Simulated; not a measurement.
## InS (Pnnm): a many-body input that goes wrong, and its mend

What is wrong with this input for InS (Pnnm)?

Program: an electronic-structure code. Level of theory: G0W0 on LDA, plane waves, PAW. Results are calculated unless marked as measured.

The database entry behind the starting cell differs from later determinations by our own check (old, unrefined inner coordinates), so it need not match the best structure at ambient conditions.

## (1) The structure

It takes space group Pnnm (No. 58, orthorhombic). The conventional cell has a = 4.443 Å, b = 10.642 Å, c = 3.940 Å, α = 90.00°, β = 90.00°, γ = 90.00°. Nearest to In lie 3 S at 2.56 to 2.58 Å and 1 In at 2.80 Å. Nearest to S lie 3 In at 2.56 to 2.58 Å. Farther neighbours and most contacts between anions are not listed.

Structure file:

```cif
data_structure
_symmetry_space_group_name_H-M 'P 1'
_symmetry_Int_Tables_number 1
_cell_length_a 4.4430
_cell_length_b 10.6420
_cell_length_c 3.9400
_cell_angle_alpha 90.000
_cell_angle_beta 90.000
_cell_angle_gamma 90.000
_cell_volume 186.29
loop_
_atom_site_label
_atom_site_type_symbol
_atom_site_fract_x
_atom_site_fract_y
_atom_site_fract_z
_atom_site_occupancy
In1 In 0.12500 0.12100 0.00000 1
In2 In 0.87500 0.87900 0.00000 1
In3 In 0.62500 0.37900 0.50000 1
In4 In 0.37500 0.62100 0.50000 1
S5 S 0.99500 0.35500 0.00000 1
S6 S 0.00500 0.64500 0.00000 1
S7 S 0.49500 0.14500 0.50000 1
S8 S 0.50500 0.85500 0.50000 1
```

The cell and positions come from the Crystallography Open Database and are kept as given unless a step says otherwise. The default PAW set here is soft_2. Its files were made with PBE.

## (2) First try

input.yaml

```yaml
crystal:
  lattice:
    - [4.443, 0.0, 0.0]
    - [0.0, 10.642, 0.0]
    - [0.0, 0.0, 3.94]
  atoms:
    - { symbol: In, position: [0.125, 0.121, 0.0] }
    - { symbol: In, position: [0.875, 0.879, 0.0] }
    - { symbol: In, position: [0.625, 0.379, 0.5] }
    - { symbol: In, position: [0.375, 0.621, 0.5] }
    - { symbol: S, position: [0.995, 0.355, 0.0] }
    - { symbol: S, position: [0.005, 0.645, 0.0] }
    - { symbol: S, position: [0.495, 0.145, 0.5] }
    - { symbol: S, position: [0.505, 0.855, 0.5] }
kpoints:
  mp_grid: { grid: [4, 2, 4] }
hamiltonian:
  xc: lda
scf:
  occupations: { method: fixed }
gw:
  n_empty_bands: 302
  ecut_chi: 10
  qp_bands: [v2, c2]
  qp_kpoints: band_edges
  screening: { model: contour_deformation }
```

The run is started by

```console
$ dft run input.yaml --threads 3 --pin off --max-ram 92160MiB --backend cuda --events-out ev --progress --plain --runs-dir out --devices 1 --max-vram 13GiB
```

Numbers of over 12 decimals in the logs are rounded to 6 here.

The program printed:

```text
GPUs: using 1 of 1 available (devices: 1).
Engine: dft, x86_64-unknown-linux-gnu
Pseudopotentials: kind: paw
Pseudopotential: In, paw, valence charge 13, recommended cutoff 420 eV (normal), In.paw
Pseudopotential: S, paw, valence charge 6, recommended cutoff 420 eV (normal), S.paw
Functional definition: SPW92
  exchange = slater_x
  correlation = pw_c
device memory: the entry about to start is reckoned to put 2.4 GiB on a device that reports 56.2 GiB free (of which the cap on the GPU budget leaves the run 13.0 GiB)
GPU FFT provider: cuFFT
GPU libraries: cuBLAS 13.8.2, cuFFT 12.4.0, cuSOLVER 12.3.4
Crystal: 8 atoms, lattice volume = 186.293 Å³
Basis set: ecut = 420 eV, 3645 PW (Γ)
Bands: 46, of which v1, the nominal top of the filled ones, is band 38 counted from 1 (37 counted from 0)
Symmetry: 8 space group operations
Space group: Pnnm (ITA 58), of the structure as read, at distance tolerance 5.7e-5 Å
k-points: 18 of 32
Non-local potential: In, projectors of the file, l = 0: 2, l = 1: 2, l = 2: 2, l = 3: 2
Non-local potential: S, projectors of the file, l = 0: 2, l = 1: 2, l = 2: 2
PAW form: soft (Blöchl's): semilocal exchange-correlation on the pseudo side does not see the compensation charge
PAW frozen core: In, regenerated for the run's functional, and the local potential with it (the file was generated under x = pbe(κ = 0.804, μ = 0.219515), c = pbe(β = 0.066725))
PAW frozen core: S, regenerated for the run's functional, and the local potential with it (the file was generated under x = pbe(κ = 0.804, μ = 0.219515), c = pbe(β = 0.066725))
PAW one-centre angular grid: In, 590 points (default); XC on 64 Gauss nodes
PAW one-centre angular grid: S, 110 points (default); XC on 64 Gauss nodes
Initial density: superposition of atomic densities (neutral atoms: chi_scale 0, normalization atom), corrected by the library's trained network
Initial wavefunctions: pseudopotential atomic-orbital guess
GPU buffer pool allocated for 58320 grid points (all kernels)
GPU transforms: local potential and band sums: pruned to the plane-wave sphere, on 30×72×27
Functional: x = slater, c = lda
SCF iter   1: F=—  HF=-25311.024511 eV  |F-HF|=—  |Δ(HF+E_count)|=         —  Δρ=9.36e-3  dr2=2.11e-1  ethr=1.77e-3  ⟨swp⟩=5.0  Hψ=2647  notcnv=0  defer=105
preconditioner: auto → Resta (q_TF=auto, 2.350 Å⁻¹)  ε∞=4.2  [insulator: Δε(μ)=0.980 eV  Ē_g=13.242 eV  n_scr=42 (ndim 8)  ℏωp=23.7 eV  f_vac=0.000  ε∞_Penn≈4.2]
SCF iter   2: F=—  HF=-25310.968185 eV  |F-HF|=—  |Δ(HF+E_count)|=   5.63e-2  Δρ=3.73e-3  dr2=2.60e-2  ethr=2.78e-4  ⟨swp⟩=2.9  Hψ=1211  notcnv=0  defer=108
SCF iter   3: F=—  HF=-25310.959909 eV  |F-HF|=—  |Δ(HF+E_count)|=   8.28e-3  Δρ=8.38e-4  dr2=1.20e-3  ethr=3.42e-5  ⟨swp⟩=3.0  Hψ=1493  notcnv=0  defer=108
SCF iter   4: F=—  HF=-25310.959568 eV  |F-HF|=—  |Δ(HF+E_count)|=   3.41e-4  Δρ=1.71e-4  dr2=5.17e-5  ethr=1.58e-6  ⟨swp⟩=2.1  Hψ=1029  notcnv=0  defer=108
SCF iter   5: F=—  HF=-25310.959557 eV  |F-HF|=—  |Δ(HF+E_count)|=   1.13e-5  Δρ=4.85e-5  dr2=4.00e-6  ethr=6.80e-8  ⟨swp⟩=2.0  Hψ=1385  notcnv=0  defer=83
SCF iter   6: F=—  HF=-25310.959558 eV  |F-HF|=—  |Δ(HF+E_count)|=   8.92e-7  Δρ=7.31e-6  dr2=1.28e-7  ethr=5.26e-9  ⟨swp⟩=1.3  Hψ=810  notcnv=0  defer=83
SCF iter   7: F=-25310.959558 eV  HF=-25310.959558 eV  |F-HF|=3.86e-9  |Δ(HF+E_count)|=   3.99e-8  Δρ=2.13e-6  dr2=8.96e-9  ethr=1.32e-10  ⟨swp⟩=9.7  Hψ=2969  notcnv=0
SCF 1 converged in 7 iterations: F = -25310.959558 eV  dr2 = 8.96e-9
[...]
device memory: the entry about to start is reckoned to put 3.0 GiB (of the 3.1 GiB reckoned in all, the device holds 0.1 GiB already) on a device that reports 52.5 GiB free (of which the cap on the GPU budget leaves the run 12.9 GiB)
NSCF: frozen V_eff on 18 k-points
[...]
device memory: the entry about to start is reckoned to put 4.7 GiB on a device that reports 54.2 GiB free (of which the cap on the GPU budget leaves the run 13.0 GiB)
NSCF: frozen V_eff on 18 k-points
G₀W₀ screening: q 1/18
[... further progress lines ...]
SCF converged after 7 iterations
Free energy (F): -25310.959558 eV
Harris-Foulkes:  -25310.959558 eV  (|F-HF|=3.86e-9)
Internal energy: -25310.959558 eV  (E = F + TS)
E sigma→0 (E₀):  -25310.959558 eV
Fermi energy:    7.329736 eV
--- Per-component energies (eV) ---
  E_band       = -178.073180
  E_kinetic    = 1399.710726
  E_local      = -5327.610110  (includes V_loc(G=0)·N_el)
  E_nonlocal   = 1600.692420
  E_hartree    = 2069.760737
  E_xc         = -1236.966657
  E_vxc        = -752.656258  (∫ρ·V_xc dr)
  E_paw        = -18338.560549  (= ΣΔE_a)
  E_vpaw       = -1237.733462  (= ΣTr[D̂ρ^β])
  E_aug_tail   = 0.000107  (compensation charges beyond the density's cutoff)
  E_ewald      = -5479.737168
  E_core_change = 1.750936  (= ΣΔE_core)
  E_smearing   = -0.000000  (= −TS)
  E_closure    = -0.000000  (closes the sum)
  Σ components = -25310.959558   (vs F -25310.959558, Δ=0.00e0)
--- Band table (eV; the first three rows and the last of 18) ---
  k-point 0: bands = [... 34 lower, 5.6699, 6.1617, 6.2842, 6.5082, 8.6197, 9.7728, 10.5292, 10.8025, ... 4 higher]
  k-point 1: bands = [... 34 lower, 5.9933, 6.2324, 6.2937, 6.4848, 9.6354, 9.8627, 10.0691, 10.8244, ... 4 higher]
  k-point 2: bands = [... 34 lower, 6.3613, 6.3613, 6.5656, 6.5656, 9.3292, 9.3292, 10.1881, 10.1881, ... 4 higher]
  k-point 17: bands = [... 34 lower, 4.7072, 4.7072, 6.4602, 6.4602, 8.3556, 8.3556, 11.4081, 11.4081, ... 4 higher]
--- G₀W₀: contour deformation, 7 samples at zero and on the imaginary axis and 1 off it, 32 q-points, 302 empty bands' worth ---
  eigenvalues of the whole cell's RPA ε∞ on this k-mesh (on a slab, of 1 + 4πα/V) = 10.1668, 10.4551, 17.5483; static W/v taken at q = 0 is 0.082825
  gw.qp_kpoints: band_edges: 13 of 18 stored k-points solved, in 2 passes; an edge of the gap read off the rows below is read off those points alone
    valence top: of the k-points left out ik 10 came nearest to being solved in a further pass, in band 37 (counted from 1, as in the quasiparticle table): it holds the edge there only if its correction is more favourable than any solved in that band by at least 0.680 eV; those differ by 0.280 eV
    conduction bottom: of the k-points left out ik 5 came nearest to being solved in a further pass, in band 39 (counted from 1, as in the quasiparticle table): it holds the edge there only if its correction is more favourable than any solved in that band by at least 0.590 eV; those differ by 0.554 eV
    ik  band        ε_KS         Σx   Σc(E_QP)       V_xc       Z   E_QP_lin       E_QP  E_QP is
     0    37      6.2842   -18.4005     2.7330   -15.8888  0.7854     6.5046     6.5055  root
     0    38      6.5082   -16.4076     1.9042   -14.9513  0.7932     6.9534     6.9561  root
     0    39      8.6197   -11.7141    -2.4084   -15.3532  0.8082     9.8745     9.8504  root
     0    40      9.7728   -11.8542    -2.9507   -16.0169  0.7883    11.0217    10.9847  root
     2    37      6.5656   -15.4050     1.8176   -14.0705  0.7995     7.0456     7.0487  root
     2    38      6.5656   -15.4050     1.8176   -14.0705  0.7995     7.0456     7.0487  root
     2    39      9.3292    -7.9745    -3.1250   -11.9677  0.8089    10.2103    10.1974  root
     2    40      9.3292    -7.9745    -3.1250   -11.9677  0.8089    10.2103    10.1974  root
     3    37      6.3596   -15.8353     2.0292   -14.1927  0.7901     6.7438     6.7462  root
     3    38      6.3596   -15.8353     2.0292   -14.1927  0.7901     6.7438     6.7462  root
     3    39      8.4094   -11.4895    -2.3701   -15.0043  0.8071     9.5738     9.5541  root
     3    40      8.4094   -11.4895    -2.3701   -15.0043  0.8071     9.5738     9.5541  root
     4    37      6.7366   -16.4190     2.0880   -14.7310  0.7963     7.1344     7.1366  root
     4    38      6.7366   -16.4190     2.0880   -14.7310  0.7963     7.1344     7.1366  root
[...]
16    40      8.9906   -10.1754    -2.9528   -14.4426  0.8075    10.3391    10.3050  root
    17    37      6.4602   -16.7579     2.3106   -14.7693  0.7918     6.7804     6.7821  root
    17    38      6.4602   -16.7579     2.3106   -14.7693  0.7918     6.7804     6.7821  root
    17    39      8.3556   -10.4673    -2.7416   -14.4998  0.8096     9.6751     9.6466  root
    17    40      8.3556   -10.4673    -2.7416   -14.4998  0.8096     9.6751     9.6466  root
```

Elapsed: 18 s, on 1 × NVIDIA H100 80GB HBM3 (shared by 6 runs) with 3 threads of AMD EPYC 7R13 (Zen 3), shared host; peak memory 1.6 GiB.

Reading the cycles: dr2 is the Hartree energy of the density residual (eV), the measure of convergence; HF is the Harris–Foulkes estimate of the energy, which meets the free energy F at convergence.

**What went wrong?**

The run ended normally, though the input holds a fault or crude settings.

The fault: screening cutoff of 10 eV. Nearly all local fields and short-range correlation are left out.

It printed a gap of 1.75 eV, which is an artefact of the settings.

## (3) A better input

G0W0 replaces the xc potential by the self-energy, built once from these orbitals. Only a window of levels is corrected, while the sums run over the empty bands that the input names.

input.yaml: that of step 2 with these lines changed.

```diff
@@ -21,4 +21,4 @@
 gw:
-  n_empty_bands: 302
-  ecut_chi: 10
+  n_empty_bands: 474
+  ecut_chi: 108
   qp_bands: [v2, c2]
```

The program printed:

```text
GPUs: using 1 of 1 available (devices: 1).
[...]
GPU FFT provider: cuFFT
GPU libraries: cuBLAS 13.8.2, cuFFT 12.4.0, cuSOLVER 12.3.4
Crystal: 8 atoms, lattice volume = 186.293 Å³
Basis set: ecut = 420 eV, 3645 PW (Γ)
Bands: 46, of which v1, the nominal top of the filled ones, is band 38 counted from 1 (37 counted from 0)
Symmetry: 8 space group operations
[...]
k-points: 18 of 32
[...]
GPU buffer pool allocated for 58320 grid points (all kernels)
[...]
SCF iter   1: F=—  HF=-25311.024511 eV  |F-HF|=—  |Δ(HF+E_count)|=         —  Δρ=9.36e-3  dr2=2.11e-1  ethr=1.77e-3  ⟨swp⟩=5.0  Hψ=2647  notcnv=0  defer=105
[...]
SCF iter   7: F=-25310.959558 eV  HF=-25310.959558 eV  |F-HF|=3.86e-9  |Δ(HF+E_count)|=   3.99e-8  Δρ=2.13e-6  dr2=8.96e-9  ethr=1.32e-10  ⟨swp⟩=9.7  Hψ=2969  notcnv=0
SCF 1 converged in 7 iterations: F = -25310.959558 eV  dr2 = 8.96e-9
[...]
2    37      6.5656   -15.4050     1.0928   -14.0705  0.7576     6.3229     6.3239  root
     2    38      6.5656   -15.4050     1.0928   -14.0705  0.7576     6.3229     6.3239  root
     2    39      9.3292    -7.9745    -3.6862   -11.9677  0.7791     9.6378     9.6363  root
     2    40      9.3292    -7.9745    -3.6862   -11.9677  0.7791     9.6378     9.6363  root
     3    37      6.3596   -15.8353     1.4186   -14.1927  0.7402     6.1346     6.1356  root *
     3    38      6.3596   -15.8353     1.4186   -14.1927  0.7402     6.1346     6.1356  root *
     3    39      8.4094   -11.4895    -3.1137   -15.0043  0.7622     8.8123     8.8105  root *
     3    40      8.4094   -11.4895    -3.1137   -15.0043  0.7622     8.8123     8.8105  root *
[...]
17    37      6.4602   -16.7579     1.7052   -14.7693  0.7392     6.1751     6.1768  root
    17    38      6.4602   -16.7579     1.7052   -14.7693  0.7392     6.1751     6.1768  root
    17    39      8.3556   -10.4673    -3.5395   -14.4998  0.7706     8.8518     8.8487  root
    17    40      8.3556   -10.4673    -3.5395   -14.4998  0.7706     8.8518     8.8487  root
[key lines of the parts left out:]
SCF converged after 7 iterations
Free energy (F): -25310.959558 eV
Fermi energy:    7.329736 eV
```

Run time: 40 s. Hardware: 1 × NVIDIA H100 80GB HBM3 (shared by 6 runs) with 3 threads; peak memory 2.3 GiB; 65 s of CPU time.

This step gave:

- bands summed: 512
- RPA ε∞ on this mesh (eigenvalues): 9.072, 9.362, 16.20
- plane waves in the screening matrix: 475
- q-points in the mesh: 32
- G0W0 gap on the mesh: 1.680 eV
- k of the valence top: -0.5, -0.5, 0
- k of the conduction bottom: 0, -0.5, 0
- starting gap on the mesh: 1.026 eV
- Z at the valence top: 0.7504
- Z at the conduction bottom: 0.7622
- least direct G0W0 gap on the computed points: 2.474 eV

The gap on the mesh goes from 1.03 eV to 1.68 eV, a correction of +0.65 eV, though a band edge has moved to another state.

## (4) What came out

```json
{
  "first try": "converged after 18 s",
  "better run": "G0W0 gap on the mesh 1.68 eV (4×2×4 mesh, 474 empty bands, screening to 108 eV)"
}
```

**Reading.** The second run differs in: empty bands and screening cutoff (eV). Bands and cutoff are finite, so the gap is not at the basis limit. The miss can reach some tenths of an eV and take either sign; the mesh is an error of its own. The 4×2×4 mesh is coarse for this cell (its supercell is 16 Å along the shortest edge). The RPA ε∞ on it, from the LDA start, is 9.07, 9.36 and 16.20; such meshes misread the long-range screening, most where the gap is narrow. The many-body steps are scalar-relativistic: spin-orbit coupling is not in them.

[Paths, hosts, dates, memory and timing lines, banners, echoed tables and standing remarks are left out of the program output.]

[Logs are printed without paths, hosts, clocks, repeated set-up lines and the standing remarks that a program may print on its own settings, such as how far it seeks lower states.]

[Runs of the session that timed out or met a known fault of the program may be left out.]

[Cells called generated may have been cut or substituted from an entry of the Crystallography Open Database or the Materials Project.]

[Hosts, paths, dates, database ids (printed as entryN), source tags and the programs' standing remarks are cut or masked in the printed files.]
